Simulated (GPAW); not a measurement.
# InP: convergence and level of theory in optics

Aim: to see which settings the spectrum of InP depends on, and what each costs. The cell comes from an older database entry, whose edges can differ from later determinations, mostly by under a per cent.

Method: DFT, PBE, plane-wave PAW (GPAW data sets), scalar-relativistic, RPA, optical limit, in GPAW 26.7.0.

Report form: the programs' logs are mostly left out.

The database entry behind the starting cell differs from later determinations by our own check (0.1 to 0.3 % short, probably kX units), so it need not match the best structure at ambient conditions.

**1. Set-up**

Symmetry: F-43m, No. 216, cubic system. The conventional cell has a = 5.861 Å, b = 5.861 Å, c = 5.861 Å, α = 90.00°, β = 90.00°, γ = 90.00°. Nearest to In lie 4 P at 2.54 Å. Nearest to P lie 4 In at 2.54 Å. Farther neighbours are not listed.

Structure file:

```cif
data_structure
_symmetry_space_group_name_H-M 'F-43m'
_symmetry_Int_Tables_number 216
_cell_length_a 5.8610
_cell_length_b 5.8610
_cell_length_c 5.8610
_cell_angle_alpha 90.000
_cell_angle_beta 90.000
_cell_angle_gamma 90.000
_cell_volume 201.33
loop_
_atom_site_label
_atom_site_type_symbol
_atom_site_symmetry_multiplicity
_atom_site_Wyckoff_symbol
_atom_site_fract_x
_atom_site_fract_y
_atom_site_fract_z
_atom_site_occupancy
In1 In 4 a 0.00000 0.00000 0.00000 1
P1 P 4 c 0.25000 0.25000 0.25000 1
```

**2. Bands for the response**

At the fixed density, many empty bands are solved on the mesh of the response, since the spectrum sums over them.

This step: DFT, PBE, plane-wave PAW (GPAW data sets), scalar-relativistic, bands at fixed density (GPAW 26.7.0).

File nscf.py:

```python
from ase.dft.bandgap import bandgap
from gpaw import GPAW, FermiDirac

calc = GPAW('gs.gpw').fixed_density(kpts={'size': (12, 12, 12), 'gamma': True}, nbands=44, convergence={'bands': 38},
                                    occupations=FermiDirac(0.001), txt='nscf.txt')
print('gap (eV)', bandgap(calc, output=None)[0])
print('direct gap (eV)', bandgap(calc, direct=True, output=None)[0])
print('top band over the Fermi level (eV)', min(calc.get_eigenvalues(kpt=k)[37] for k in range(len(calc.get_ibz_k_points()))) - calc.get_fermi_level())
calc.write('full.gpw', mode='all')
```

On the command line:

```
OMP_NUM_THREADS=1 python nscf.py
```

It took 2.1 min on 1 thread of Arm Neoverse V1, shared host; peak memory 0.25 GiB.

This step gave:

| Item | Value |
| --- | --- |
| gap on the k-mesh | 0.7102 eV |
| direct gap on the mesh | 0.7102 eV |

**3. Dielectric function, RPA**

Transitions between filled and empty bands, summed over the zone, give the optical response, so mesh, band count and broadening shape it.

The induced potential is part of this response.

This step: DFT, PBE, plane-wave PAW (GPAW data sets), scalar-relativistic, RPA, optical limit (GPAW 26.7.0).

File df.py:

```python
from gpaw.response.df import DielectricFunction

df = DielectricFunction('full.gpw', frequencies={'type': 'nonlinear', 'domega0': 0.03, 'omega2': 8},
                        ecut=70,
                        eta=0.12,
                        nbands=38,
                        txt='df.txt')
for direction in ['x']:
    df.get_dielectric_function(xc='RPA', direction=direction, filename=f'df_{direction}.csv')
```

On the command line:

```
OMP_NUM_THREADS=1 python df.py
```

Wall time 17 s (1 thread); peak memory 0.3 GiB.

This step gave:

| Quantity | Value |
| --- | --- |
| electronic dielectric constant ε∞, mean over x, y and z (by symmetry where fewer were run) | 11.00 |

The Im ε, E ∥ x has structure finer than the step of the table below, so its rows give means over 0.5 eV, whole bins alone (the curve runs from 0 to 14.0 eV). Peaks (eV: height): 0.72: 3.41, 2.47: 10.1, 3.10: 11.1, 4.29: 16.9.

Sum at mesh points, not converged in k; values under the direct gap are tails of Lorentzian lines. Table of Im ε, E ∥ x by photon energy; means over each step:

| photon energy (eV) | Im ε, E ∥ x |
| --- | --- |
| 0.5 | 1.38 |
| 1.0 | 1.32 |
| 1.5 | 2.56 |
| 2.0 | 3.91 |
| 2.5 | 8.02 |
| 3.0 | 9.01 |
| 3.5 | 8.19 |
| 4.0 | 12.5 |
| 4.5 | 14.9 |
| 5.0 | 11.2 |
| 5.5 | 7.38 |
| 6.0 | 6.91 |
| 6.5 | 5.91 |
| 7.0 | 3.83 |
| 7.5 | 3.01 |
| 8.0 | 2.60 |
| 8.5 | 2.30 |
| 9.0 | 1.70 |
| 9.5 | 1.45 |
| 10.0 | 1.44 |
| 10.5 | 1.08 |
| 11.0 | 0.852 |
| 11.5 | 0.736 |
| 12.0 | 0.593 |
| 12.5 | 0.524 |
| 13.0 | 0.561 |
| 13.5 | 0.467 |

**4. ALDA kernel with scissors of 2 eV**

The adiabatic LDA kernel adds short-range exchange and correlation to the response; in crystals it binds no excitons.

This step: DFT, PBE, plane-wave PAW (GPAW data sets), scalar-relativistic, linear-response TDDFT with the ALDA kernel, optical limit (GPAW 26.7.0).

Edit df.py of step 3 so:

```diff
@@ -6,4 +6,5 @@
                         nbands=38,
+                        eshift=2,
                         txt='df.txt')
 for direction in ['x']:
-    df.get_dielectric_function(xc='RPA', direction=direction, filename=f'df_{direction}.csv')
+    df.get_dielectric_function(xc='ALDA', direction=direction, filename=f'df_{direction}.csv')
```

On the command line:

```
OMP_NUM_THREADS=1 python df.py
```

The job ended after 18 s (1 thread; peak memory 0.77 GiB).

Read-outs, printed or worked out from the files:

```
electronic dielectric constant ε∞, mean over x, y and z (by symmetry where fewer were run) : 7.448
main peak of Im epsilon, first axis                                                        : 6.286 eV
```

The Im ε has structure finer than the step of the table below, so its rows give means over 0.5 eV, whole bins alone (the curve runs from 0 to 14.0 eV). Peaks (eV: height): base run 0.72: 3.41, 2.47: 10.1, 3.10: 11.1, 4.29: 16.9; ALDA kernel with scissors of 2 eV 2.70: 3.52, 4.47: 11.0, 5.12: 12.1, 6.28: 18.4.

The runs together. Im ε against photon energy; means over each step:

| photon energy (eV) | base run | ALDA kernel with scissors of 2 eV |
| --- | --- | --- |
| 0.5 | 1.38 | 0.0285 |
| 1.0 | 1.32 | 0.0629 |
| 1.5 | 2.56 | 0.115 |
| 2.0 | 3.91 | 0.239 |
| 2.5 | 8.02 | 1.53 |
| 3.0 | 9.01 | 1.46 |
| 3.5 | 8.19 | 2.78 |
| 4.0 | 12.5 | 4.31 |
| 4.5 | 14.9 | 8.81 |
| 5.0 | 11.2 | 9.93 |
| 5.5 | 7.38 | 9.10 |
| 6.0 | 6.91 | 14.0 |
| 6.5 | 5.91 | 15.8 |
| 7.0 | 3.83 | 11.1 |
| 7.5 | 3.01 | 7.52 |
| 8.0 | 2.60 | 7.14 |
| 8.5 | 2.30 | 5.78 |
| 9.0 | 1.70 | 3.78 |
| 9.5 | 1.45 | 2.99 |
| 10.0 | 1.44 | 2.59 |
| 10.5 | 1.08 | 2.32 |
| 11.0 | 0.852 | 1.71 |
| 11.5 | 0.736 | 1.51 |
| 12.0 | 0.593 | 1.47 |
| 12.5 | 0.524 | 1.08 |
| 13.0 | 0.561 | 0.855 |
| 13.5 | 0.467 | 0.727 |

ε∞ goes from 11.0 to 7.45, at about the same cost with the bands' step included (this step alone took 18 s, against 17 s). Kernel and scissors change together here, so their effects are mixed.

**5. Summary of results**

```yaml
electronic_dielectric_constant_eps_infinity_mean_over_x_y_and_z_by_symmetry_where_fewer_were_run_rpa: 11.0
```

What this shows: ε∞ moves in “ALDA kernel with scissors of 2 eV” (-32 %). On the mesh the gap is 0.71 eV and the least direct gap 0.71 eV. In the base spectrum excitons and phonon-assisted transitions are missing; PBE gaps are as a rule too small, which pulls the onset down and ε∞ up. Spin-orbit coupling is left out although heavy atoms are present. In the base run the sum runs over mesh points 0.15 Å⁻¹ apart with no interpolation, so peaks are partly noise of the mesh; over so small a direct gap single mesh points weigh heavily, so ε∞, n and their changes from run to run can be far off.

[Machine, clock and banner lines and Python warnings are left out of the logs.]

[Logs are printed without paths, hosts, clocks, repeated set-up lines and the standing remarks that a program may print on its own settings, such as how far it seeks lower states.]

[Hosts, paths, dates, database ids (printed as entryN), source tags and the programs' standing remarks are cut or masked in the printed files.]
